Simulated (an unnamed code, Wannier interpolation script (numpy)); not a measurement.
# SnP: Hall response under strain

How sensitive is the Hall response of SnP to the lattice?

Main program and level: unnamed code; PBEsol, plane waves, spinors with spin–orbit coupling; Wannier interpolation.

Report form: the programs' logs are mostly left out.

### Step 1. Set-up

It takes space group Fm-3m (No. 225, cubic). The conventional cell has a = 5.559 Å, b = 5.559 Å, c = 5.559 Å, α = 90.00°, β = 90.00°, γ = 90.00°. Nearest to Sn lie 6 P at 2.78 Å. Nearest to P lie 6 Sn at 2.78 Å. Farther neighbours are not listed.

The cell is taken from the Materials Project. The cell comes from a database of computed structures and need not be a phase that has been made.

### Step 2. The state with spin–orbit coupling, the unnamed code

A spin Hall current needs spin–orbit coupling here, so the states are spinors from the start. The run fixes the density and the energy scale for the windows of the Wannier step. A path through the zone is solved too, as a test for the model.

The input, input.yaml:

```yaml
crystal:
  lattice:
    - [0.0, 2.7793363473, 2.7793363473]
    - [2.7793363473, 0.0, 2.7793363473]
    - [2.7793363473, 2.7793363473, 0.0]
  atoms:
    - { symbol: Sn, position: [0.5, 0.5, 0.5] }
    - { symbol: P, position: [0.0, 0.0, 0.0] }
kpoints:
  mp_grid: { grid: [7, 7, 7] }
  band_path:
    path:
      - [0.0, 0.0, 0.0]
      - [0.5, 0.0, 0.5]
      - [0.625, 0.25, 0.625]
      - [0.375, 0.375, 0.75]
      - [0.0, 0.0, 0.0]
      - [0.5, 0.5, 0.5]
    npoints: 15
scf:
  occupations: { method: fermi_dirac, width: 0.05 }
  n_extra_bands: 9
  max_iter: 120
hamiltonian:
  xc: pbesol
magnetization:
  noncollinear: true
  spin_orbit: true
output:
  write_bands: true
  eigenvalues: true
checkpoint:
  write: ck
```

Command:

```console
> dft run input.yaml --threads 2 --pin off --max-ram 5120MiB --backend cpu --events-out ev --progress --plain --runs-dir out
```

Elapsed: 7.9 s, on 2 threads of Arm Neoverse V1, shared host; peak memory 0.41 GiB; 15 s of CPU time.

Read from the output:

| Item | Value |
| --- | --- |
| Fermi energy | 10.22 eV |

The run, held to time reversal, converged; its Fermi energy lies at 10.22 eV on this program's zero.

### Step 3. Overlaps and projections

The dense sums are done on a tight-binding model made from this coarse mesh. The frozen window covers the Fermi energy, where the model has to be best; the outer window reaches high to give the trial orbitals states to project on.

Trial orbitals: Sn 5s, Sn 5p, P 3s and P 3p (16 spinor functions). The windows are counted from the Fermi energy of the run before: outer to 12.9 eV above it, frozen to 2.3 eV.

input.yaml, the sections that differ from step 2:

```yaml
kpoints:
  mp_grid: { grid: [7, 7, 7] }
checkpoint:
  read: ck
output:
  wannier:
    kmesh: [4, 4, 4]
    projections:
      - { species: Sn, l: s, shell: 5 }
      - { species: Sn, l: p, shell: 5 }
      - { species: P, l: s, shell: 3 }
      - { species: P, l: p, shell: 3 }
    seedname: w
    disentanglement: { window: [-3.17, 23.12], frozen_window: [-3.17, 12.55] }
# crystal, scf, hamiltonian, magnetization: as in step 2
```

Run time: 11 s. Hardware: 2 threads; peak memory 0.41 GiB.

The run wrote the overlaps, projections and energies for the next step.

### Step 4. Interpolation on dense meshes

The spin Berry curvature peaks sharply where spin–orbit coupling splits states near the Fermi energy, so the sum is repeated on finer meshes, and a temperature smooths the occupation step.

A script picks the subspace from the projections, lowers the spread by a short descent, and takes spin and orbital operators from the orthonormalised projections. Pairs of states closer than 0.02 eV are damped in the spin and orbital sums (the key broadening serves the optics alone). Meshes are rounded to multiples of the Wannier mesh, and the results are averaged over the point group, which imposes its zeros and equalities. The tops of the windows are set anew from the energies on the Wannier mesh. 

The input, berry.in:

```
seed = w
model = projections
fermi_energy = 10.22488
temperature = 300
threads = 2
electrons = 9
meshes = 32 32 32  64 64 64  96 96 96
reduce_mesh = true
outer_window = -3.17 22.20
frozen_window = -3.17 12.80
subspace_iterations = 15
spread_steps = 150
start = atomic
broadening = 0.1
bands_file = bands.tsv
path = 0 0 0  0.5 0 0.5  0.625 0.25 0.625  0.375 0.375 0.75  0 0 0  0.5 0.5 0.5
check_window = 1.5
```

Command:

```console
> python berry.py berry.in
```

Run time: 22 s. Hardware: 2 threads; peak memory 0.12 GiB; 40 s of CPU time.

The model misses the run's bands near the Fermi energy by more than 50 meV r.m.s. or 400 meV, so its sums are not taken as properties.

Numbers from this step:

```
least singular value of the projections            : 1.66e-12
miss along the path near the Fermi energy, r.m.s.  : 0.06971 eV
miss along the path near the Fermi energy, largest : 0.2047 eV
```

### Step 5. Self-consistent run, the unnamed code

The cell is changed (axial strain +0.080, counted from the unstrained cell), and the chain is run anew.

The cell differs from the one that the last finished run ended in (a 3.931 → 4.020 Å, b 3.931 → 4.020 Å, c 3.931 → 3.782 Å, α 60.0 → 61.9°, β 60.0 → 61.9°, γ 60.0 → 56.1°).

input.yaml, the sections that differ from step 3:

```yaml
crystal:
  lattice:
    - [0.0, 2.67441765, 3.00168326]
    - [2.67441765, 0.0, 3.00168326]
    - [2.67441765, 2.67441765, 0.0]
  atoms:
    - { symbol: Sn, position: [0.5, 0.5, 0.5] }
    - { symbol: P, position: [0.0, 0.0, 0.0] }
kpoints:
  mp_grid: { grid: [7, 7, 7] }
  band_path:
    path:
      - [0.0, 0.0, 0.0]
      - [0.0, 0.5, 0.5]
      - [0.25, 0.75, 0.5]
      - [0.0, 0.5, 0.0]
      - [0.0, 0.0, 0.0]
      - [0.5, 0.5, 0.0]
    npoints: 15
output:
  write_bands: true
  eigenvalues: true
checkpoint:
  write: ck
# scf, hamiltonian, magnetization: as in step 3
```

Command:

```console
> dft run input.yaml --threads 2 --pin off --max-ram 5120MiB --backend cpu --events-out ev --progress --plain --runs-dir out
```

Run time: 10 s. Hardware: 2 threads; peak memory 0.44 GiB; 19 s of CPU time.

Numbers from this step:

* Fermi energy: 10.05 eV

The run, held to time reversal, converged; its Fermi energy lies at 10.05 eV on this program's zero.

### Step 6. The Wannier set

The Wannier step is made anew for this run.

Trial orbitals: Sn 5s, Sn 5p, P 3s and P 3p (16 spinor functions). The windows are counted from the Fermi energy of the run before: outer to 14.2 eV above it, frozen to 2.8 eV.

input.yaml, the sections that differ from step 5:

```yaml
kpoints:
  mp_grid: { grid: [7, 7, 7] }
checkpoint:
  read: ck
output:
  wannier:
    kmesh: [4, 4, 4]
    projections:
      - { species: Sn, l: s, shell: 5 }
      - { species: Sn, l: p, shell: 5 }
      - { species: P, l: s, shell: 3 }
      - { species: P, l: p, shell: 3 }
    seedname: w
    disentanglement: { window: [-3.24, 24.23], frozen_window: [-3.24, 12.82] }
# crystal, scf, hamiltonian, magnetization: as in step 5
```

Run time: 10 s. Hardware: 2 threads; peak memory 0.44 GiB.

The run warns that some states missed the solver's threshold; the test on the path below shows whether that reached the model.

The run wrote the overlaps, projections and energies for the next step.

### Step 7. Berry-phase sums

The script again builds its own model from the overlaps and sums it.

The input, berry.in:

```
seed = w
model = projections
fermi_energy = 10.05100
temperature = 300
threads = 2
electrons = 9
meshes = 32 32 32  64 64 64  100 100 100
reduce_mesh = true
outer_window = -3.24 23.03
frozen_window = -3.24 13.05
subspace_iterations = 15
spread_steps = 150
start = atomic
broadening = 0.1
bands_file = bands.tsv
path = 0 0 0  -0 0.5 0.5  0.25 0.75 0.5  0 0.5 -0  0 0 0  0.5 0.5 0
check_window = 1.5
```

Command:

```console
> python berry.py berry.in
```

Wall time 41 s (2 threads); peak memory 0.14 GiB.

The model misses the run's bands near the Fermi energy by more than 50 meV r.m.s. or 400 meV, so its sums are not taken as properties.

Numbers from this step:

```
least singular value of the projections            : 5.18e-11
miss along the path near the Fermi energy, r.m.s.  : 0.05024 eV
miss along the path near the Fermi energy, largest : 0.2321 eV
```

### Step 8. SCF on spinors, the unnamed code

The cell is changed (volume strain -0.030, counted from the unstrained cell), and the chain is run anew.

The cell differs from the one that the last finished run ended in (a 4.020 → 3.891 Å, b 4.020 → 3.891 Å, c 3.782 → 3.891 Å, α 61.9 → 60.0°, β 61.9 → 60.0°, γ 56.1 → 60.0°).

input.yaml, the sections that differ from step 6:

```yaml
crystal:
  lattice:
    - [0.0, 2.75126032, 2.75126032]
    - [2.75126032, 0.0, 2.75126032]
    - [2.75126032, 2.75126032, 0.0]
  atoms:
    - { symbol: Sn, position: [0.5, 0.5, 0.5] }
    - { symbol: P, position: [0.0, 0.0, 0.0] }
kpoints:
  mp_grid: { grid: [7, 7, 7] }
  band_path:
    path:
      - [0.0, 0.0, 0.0]
      - [0.5, 0.0, 0.5]
      - [0.625, 0.25, 0.625]
      - [0.375, 0.375, 0.75]
      - [0.0, 0.0, 0.0]
      - [0.5, 0.5, 0.5]
    npoints: 15
output:
  write_bands: true
  eigenvalues: true
checkpoint:
  write: ck
# scf, hamiltonian, magnetization: as in step 6
```

Command:

```console
> dft run input.yaml --threads 2 --pin off --max-ram 5120MiB --backend cpu --events-out ev --progress --plain --runs-dir out
```

The job ended after 7.6 s (2 threads; peak memory 0.41 GiB; 15 s of CPU time).

This step gave:

```
Fermi energy : 10.71 eV
```

The run, held to time reversal, converged; its Fermi energy lies at 10.71 eV on this program's zero.

### Step 9. Overlaps and projections

Trial orbitals: Sn 5s, Sn 5p, P 3s and P 3p (16 spinor functions). The windows are counted from the Fermi energy of the run before: outer to 13.1 eV above it, frozen to 2.5 eV.

input.yaml, the sections that differ from step 8:

```yaml
kpoints:
  mp_grid: { grid: [7, 7, 7] }
checkpoint:
  read: ck
output:
  wannier:
    kmesh: [4, 4, 4]
    projections:
      - { species: Sn, l: s, shell: 5 }
      - { species: Sn, l: p, shell: 5 }
      - { species: P, l: s, shell: 3 }
      - { species: P, l: p, shell: 3 }
    seedname: w
    disentanglement: { window: [-2.96, 23.83], frozen_window: [-2.96, 13.19] }
# crystal, scf, hamiltonian, magnetization: as in step 8
```

The job ended after 7.3 s (2 threads; peak memory 0.41 GiB).

The run warns that some states missed the solver's threshold; the test on the path below shows whether that reached the model.

The run wrote the overlaps, projections and energies for the next step.

### Step 10. Interpolation on dense meshes

The input, berry.in:

```
seed = w
model = projections
fermi_energy = 10.70921
temperature = 300
threads = 2
electrons = 9
meshes = 32 32 32  64 64 64  100 100 100
reduce_mesh = true
outer_window = -2.96 22.99
frozen_window = -2.96 13.44
subspace_iterations = 15
spread_steps = 150
start = atomic
broadening = 0.2
bands_file = bands.tsv
path = 0 0 0  0.5 0 0.5  0.625 0.25 0.625  0.375 0.375 0.75  0 0 0  0.5 0.5 0.5
check_window = 1.5
```

Command:

```console
> python berry.py berry.in
```

It took 24 s on 2 threads; peak memory 0.12 GiB; 43 s of CPU time.

The model misses the run's bands near the Fermi energy by more than 50 meV r.m.s. or 400 meV, so its sums are not taken as properties.

Numbers from this step:

| Property | Result |
| --- | --- |
| least singular value of the projections | 2.46e-12 |
| miss along the path near the Fermi energy, r.m.s. | 0.06949 eV |
| miss along the path near the Fermi energy, largest | 0.1998 eV |

### Step 11. What came out

```json
{
 "comparison": "none obtained"
}
```

Fewer than two runs gave values that stand (unstrained: the model missed its limits, axial strain +0.080: the model missed its limits and volume strain -0.030: the model missed its limits), so the series gives no comparison.

[Logs and program files are shortened in this print: banners, set-up blocks, solver, clock and traceback lines can be left out without a mark of their own.]

[Logs are printed without paths, hosts, clocks, repeated set-up lines and the standing remarks that a program may print on its own settings, such as how far it seeks lower states.]

[Hosts, paths, dates, database ids (printed as entryN), source tags and the programs' standing remarks are cut or masked in the printed files.]

[Where a cell is said to come from a database of computed structures, the database is the Materials Project.]

[Lattice constants of own cells that a recipe calls measured were typed without a cited source.]
